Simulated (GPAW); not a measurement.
# Ga2O3 (R-3c): changed settings of a GW run in GPAW

Aim: change inputs of a GW run on Ga2O3 (R-3c) and see what moves.

Method: PBE and many-body steps on it, plane waves, in GPAW 26.7.0.

### 1. Starting point

Symmetry: R-3c, No. 167, trigonal system. The conventional cell has a = 4.997 Å, b = 4.997 Å, c = 13.451 Å, α = 90.00°, β = 90.00°, γ = 120.00°. Nearest to Ga lie 6 O at 1.93 to 2.08 Å. O has 4 Ga at 1.93 to 2.08 Å nearest. Farther neighbours and most contacts between anions are not listed.

Structure file:

```xyz
10
Lattice="2.4987 1.4426 4.4835 -2.4987 1.4426 4.4835 0.0000 -2.8852 4.4835" Properties=species:S:1:pos:R:3 pbc="T T T"
Ga    0.0000    0.0000   11.5082
Ga    0.0000    0.0000    8.6678
Ga    0.0000    0.0000    1.9425
Ga    0.0000    0.0000    4.7829
O     0.7575    1.5732    5.6044
O     0.9837   -1.4426    5.6044
O    -1.7412   -0.1306    5.6044
O    -0.7575   -1.5732    7.8462
O     1.7412    0.1306    7.8462
O    -0.9837    1.4426    7.8462
```

The cell and positions are those that the Materials Project relaxed with its own functionals (PBE, PBE+U or r2SCAN), kept fixed. This is not the form that Ga2O3 usually takes at ambient conditions.

### 2. Base

This step: GPAW 26.7.0; G0W0 on PBE, plane waves, PAW.

G0W0 replaces the xc potential by the self-energy, built once from these orbitals. Only a window of levels is corrected, while the sums run over the empty bands that the input names.

run.py reads:

```python
import json
import numpy as np
from gpaw.mpi import world
from gpaw.response.g0w0 import G0W0

gw = G0W0('full.gpw',
    filename='gw',
    kpts=[0, 2],
    bands=(22, 26),
    ecut=80,
    nbands=157,
    integrate_gamma='WS',
    mpa={'npoles': 4, 'wrange': [0, 40], 'varpi': 20.0, 'eta0': 0.01, 'eta_rest': 1.0, 'alpha': 1})
gw.calculate()
res = {mode: {k: v for k, v in r.items() if k != 'sigma_eskwn'}
       for mode, r in gw.all_results.items()}

if world.rank == 0:
    with open('result.json', 'w') as f:
        json.dump(res, f, default=lambda x: x.tolist())
```

Run with:

```
> mpirun -n 4 gpaw python run.py
```

Numbers of over 12 decimals in the logs are rounded to 6 here.

The program printed:

```text
Using integrator: PointIntegrator
FrequencyGridDescriptor(from 0.000+0.010j to 40.000+20.000j eV, 8 points)
Nonperiodic BCs:  [False False False]
Using integrator: PointIntegrator
FrequencyGridDescriptor(from 0.000+0.010j to 40.000+20.000j eV, 8 points)
Nonperiodic BCs:  [False False False]
  ___  _ _ _
 |   || | | |
 | | || | | |
 |__ ||_____|
 |___|

BZ k-points: Symmetries present (total): 6

  [... matrices ...]
64 k-points: 4 x 4 x 4 Monkhorst-Pack grid + [1/8,1/8,1/8]
14 k-points in the irreducible part of the Brillouin zone
       k-points in crystal coordinates                weights
   0:     0.00000000    0.00000000    0.00000000          1/64
   1:     0.25000000    0.00000000   -0.25000000          6/64
   2:     0.25000000    0.00000000    0.00000000          6/64
   3:     0.25000000    0.25000000   -0.25000000          6/64
   4:     0.25000000    0.25000000    0.00000000          6/64
   5:     0.25000000    0.25000000    0.25000000          2/64
   6:     0.50000000    0.00000000    0.00000000          3/64
   7:     0.50000000    0.00000000    0.25000000          6/64
   8:     0.50000000    0.25000000   -0.25000000          6/64
   9:     0.50000000    0.25000000    0.00000000          6/64
          ...
  13:     0.50000000    0.50000000    0.50000000          1/64

Distributing spins, k-points and bands (1 x 2 x 4) over 4 processes
Number of blocks: 1

Quasi particle states:
k-points (IBZ indices): [0, 2]
Band range: (22, 26)
  [... matrices ...]
Computational parameters:
Plane wave cut-off: 80 eV
Number of bands: 157
Coulomb cutoff: None
Broadening: 0.1 eV

fxc modes: GW
Kernel: RPA
Using multipole approximation:
  Number of poles: 4
  Energy range: Re(E[-1]) = 1.470 Hartree
  Imaginary range: Im(E[-1]) = 0.735 Hartree
  Imaginary shift: Im(E[1]) = 0.037 Hartree
  Imaginary Origin shift: Im(E[0])= 0.000 Hartree
Summing all q:

Calculating screened Coulomb potential
No Coulomb truncation
FrequencyGridDescriptor(from 0.000+0.010j to 40.000+20.000j eV, 8 points)
Removing empty qpoint cache files...

Calculating chi0 body with:
    Ground state adapter containing:
    Number of spins: 1
    Number of kpoints: 64
    Number of irreducible kpoints: 14
    Number of completely occupied states: 24
    Number of partially occupied states: 24
    Occupied states memory: 12.0 M / cpu

    Linear response parametrization:
    q_c: [0.0, 0.0, 0.0]
    Number of frequency points: 8
    Planewave cutoff: 80.0
    Number of bands: 157
    Number of planewaves: 169
    Broadening (eta): 1e-06
    comm.size: 4
    kncomm.size: 4
    blockcomm.size: 1

    Memory estimate of potentially large arrays:
        chi0_wGG: 3.486450 M / cpu
Integrating chi0 body.

Symmetries of q_c:
    Direct symmetries (Uq -> q): 6
    Indirect symmetries (TUq -> q): 0
In total 6 allowed symmetries.

  [... matrices ...]
14 groups of equivalent kpoints. 78.125% reduction.

Integral kind: response function
Integrating chi0 head and wings.

Symmetries of q_c:
    Direct symmetries (Uq -> q): 6
    Indirect symmetries (TUq -> q): 0
In total 6 allowed symmetries.

  [... matrices ...]
14 groups of equivalent kpoints. 78.125% reduction.

Integral kind: response function wings

Calculating chi0 body with:
    Ground state adapter containing:
    Number of spins: 1
    Number of kpoints: 64
    Number of irreducible kpoints: 14
    Number of completely occupied states: 24
    Number of partially occupied states: 24
    Occupied states memory: 12.0 M / cpu

    Linear response parametrization:
[... the further q-points ...]

Results:
f:      Occupation numbers
eps:     KS-eigenvalues [eV]
vxc:     KS vxc [eV]
exx:     Exact exchange [eV]
sigma:   Self-energies [eV]
dsigma:  Self-energy derivatives
Z:       Renormalization factors
qp:      QP-energies [eV]

k-point 0 (0): (0.000, 0.000, 0.000)                GW
band       f     eps     vxc     exx   sigma  dsigma       Z      qp
                                                                   GW
  22   1.000   5.442 -21.251 -26.508   4.680  -0.299   0.770   4.997
  23   1.000   5.442 -21.251 -26.508   4.680  -0.299   0.770   4.997
  24   0.000   8.469 -17.975 -13.546  -2.794  -0.197   0.836   9.836
  25   0.000  12.337 -18.840 -13.105  -3.216  -0.227   0.815  14.390

k-point 1 (2): (0.250, 0.000, 0.000)                GW
band       f     eps     vxc     exx   sigma  dsigma       Z      qp
                                                                   GW
  22   1.000   5.486 -21.256 -26.616   4.725  -0.300   0.769   4.998
  23   1.000   5.623 -21.507 -26.861   4.726  -0.299   0.770   5.140
  24   0.000  10.056 -19.209 -14.668  -2.646  -0.219   0.820  11.610
  25   0.000  12.167 -18.493 -12.868  -3.222  -0.222   0.818  14.134
```

Wall time 14 min (4 MPI ranks of AMD EPYC 7571, shared host); peak memory 2.1 GiB; 55 min of CPU time.

This step gave:

- G0W0 gap on the points computed: 4.696 eV
- least direct G0W0 gap on the computed points: 4.838 eV
- Z at the valence top: 0.7699
- Z at the conduction bottom: 0.8357
- starting gap on the mesh: 2.845 eV
- k of the valence top: 0.25, 0, 0
- k of the conduction bottom: 0, 0, 0

The gap on the mesh goes from 2.85 eV to 4.70 eV, a correction of +1.85 eV.

### 3. Number of poles

run.py: that of step 2 with these lines changed.

```diff
@@ -12,3 +12,3 @@
     integrate_gamma='WS',
-    mpa={'npoles': 4, 'wrange': [0, 40], 'varpi': 20.0, 'eta0': 0.01, 'eta_rest': 1.0, 'alpha': 1})
+    mpa={'npoles': 6, 'wrange': [0, 60], 'varpi': 20.0, 'eta0': 0.01, 'eta_rest': 1.0, 'alpha': 1})
 gw.calculate()
```

Run with:

```
> mpirun -n 4 gpaw python run.py
```

The program printed:

```text
Using integrator: PointIntegrator
FrequencyGridDescriptor(from 0.000+0.010j to 60.000+20.000j eV, 12 points)
Nonperiodic BCs:  [False False False]
Using integrator: PointIntegrator
FrequencyGridDescriptor(from 0.000+0.010j to 60.000+20.000j eV, 12 points)
Nonperiodic BCs:  [False False False]
  ___  _ _ _
 |   || | | |
 | | || | | |
 |__ ||_____|
 |___|

BZ k-points: Symmetries present (total): 6

  [... matrices ...]
64 k-points: 4 x 4 x 4 Monkhorst-Pack grid + [1/8,1/8,1/8]
14 k-points in the irreducible part of the Brillouin zone
       k-points in crystal coordinates                weights
   0:     0.00000000    0.00000000    0.00000000          1/64
   1:     0.25000000    0.00000000   -0.25000000          6/64
   2:     0.25000000    0.00000000    0.00000000          6/64
[...]
9:     0.50000000    0.25000000    0.00000000          6/64
          ...
  13:     0.50000000    0.50000000    0.50000000          1/64

Distributing spins, k-points and bands (1 x 2 x 4) over 4 processes
Number of blocks: 1

Quasi particle states:
k-points (IBZ indices): [0, 2]
Band range: (22, 26)
  [... matrices ...]
Computational parameters:
Plane wave cut-off: 80 eV
Number of bands: 157
Coulomb cutoff: None
Broadening: 0.1 eV

fxc modes: GW
Kernel: RPA
Using multipole approximation:
  Number of poles: 6
  Energy range: Re(E[-1]) = 2.205 Hartree
  Imaginary range: Im(E[-1]) = 0.735 Hartree
  Imaginary shift: Im(E[1]) = 0.037 Hartree
  Imaginary Origin shift: Im(E[0])= 0.000 Hartree
Summing all q:

Calculating screened Coulomb potential
No Coulomb truncation
FrequencyGridDescriptor(from 0.000+0.010j to 60.000+20.000j eV, 12 points)
Removing empty qpoint cache files...

Calculating chi0 body with:
    Ground state adapter containing:
    Number of spins: 1
[...]
Number of frequency points: 12
    Planewave cutoff: 80.0
    Number of bands: 157
    Number of planewaves: 169
    Broadening (eta): 1e-06
    comm.size: 4
    kncomm.size: 4
    blockcomm.size: 1

    Memory estimate of potentially large arrays:
        chi0_wGG: 5.229675 M / cpu
Integrating chi0 body.

Symmetries of q_c:
    Direct symmetries (Uq -> q): 6
    Indirect symmetries (TUq -> q): 0
In total 6 allowed symmetries.

  [... matrices ...]
14 groups of equivalent kpoints. 78.125% reduction.

Integral kind: response function
Integrating chi0 head and wings.

Symmetries of q_c:
    Direct symmetries (Uq -> q): 6
    Indirect symmetries (TUq -> q): 0
In total 6 allowed symmetries.

  [... matrices ...]
14 groups of equivalent kpoints. 78.125% reduction.

Integral kind: response function wings

Calculating chi0 body with:
    Ground state adapter containing:
    Number of spins: 1
    Number of kpoints: 64
    Number of irreducible kpoints: 14
    Number of completely occupied states: 24
    Number of partially occupied states: 24
    Occupied states memory: 12.0 M / cpu

    Linear response parametrization:
[... the further q-points ...]

Results:
f:      Occupation numbers
eps:     KS-eigenvalues [eV]
vxc:     KS vxc [eV]
exx:     Exact exchange [eV]
sigma:   Self-energies [eV]
dsigma:  Self-energy derivatives
Z:       Renormalization factors
qp:      QP-energies [eV]

k-point 0 (0): (0.000, 0.000, 0.000)                GW
band       f     eps     vxc     exx   sigma  dsigma       Z      qp
                                                                   GW
  22   1.000   5.442 -21.251 -26.508   4.679  -0.299   0.770   4.997
  23   1.000   5.442 -21.251 -26.508   4.679  -0.299   0.770   4.997
  24   0.000   8.469 -17.975 -13.546  -2.792  -0.197   0.835   9.836
[...]
k-point 1 (2): (0.250, 0.000, 0.000)                GW
band       f     eps     vxc     exx   sigma  dsigma       Z      qp
                                                                   GW
[...]
24   0.000  10.056 -19.209 -14.668  -2.645  -0.219   0.820  11.611
  25   0.000  12.167 -18.493 -12.868  -3.223  -0.222   0.818  14.133
```

Run time: 13 min. Hardware: 4 MPI ranks; peak memory 2.1 GiB; 53 min of CPU time.

This step gave:

| Quantity | Value |
| --- | --- |
| G0W0 gap on the points computed | 4.697 eV |
| least direct G0W0 gap on the computed points | 4.840 eV |
| Z at the valence top | 0.7697 |
| Z at the conduction bottom | 0.8352 |
| starting gap on the mesh | 2.845 eV |
| k of the valence top | 0.25, 0, 0 |
| k of the conduction bottom | 0, 0, 0 |

Against G0W0 in GPAW (4×4×4 mesh, 157 bands, screening to 80 eV, multipole), the gap moves by +0.001 eV.

### 4. The runs together

Times are wall times on 4 MPI ranks of AMD EPYC 7571, shared host, good to a factor of about two.

```tsv
run	mesh	bands	screening cutoff (eV)	DFT gap (eV)	gap on the mesh (eV)	direct (eV)	time
base	4×4×4	157	80	2.845	4.696	4.838	14 min
number of poles	4×4×4	157	80	2.845	4.697	4.840	13 min
```

### 5. What came out

```yaml
base: 4.696 eV
number_of_poles: 4.697 eV
known_limits: not at the basis limit; no spin-orbit coupling
```

In words: Number of poles: no change against base. Bands and cutoff are finite, so the gap is not at the basis limit. The miss can reach some tenths of an eV and take either sign; the mesh is an error of its own. These stock PAW sets were not made for GW; the filled d or f shell of Ga lies in the frozen core, which bears on start and correction. In the G0W0 runs levels were corrected at 2 k points alone, so a gap called «on the mesh» is the least over those, and an edge elsewhere would be missed. The many-body steps are scalar-relativistic: spin-orbit coupling is not in them.

[Paths, hosts, dates, memory and timing lines, banners, echoed tables and standing remarks are left out of the program output.]

[Logs are printed without paths, hosts, clocks, repeated set-up lines and the standing remarks that a program may print on its own settings, such as how far it seeks lower states.]

[Runs of the session that timed out or met a known fault of the program may be left out.]

[Hosts, paths, dates, database ids (printed as entryN), source tags and the programs' standing remarks are cut or masked in the printed files.]
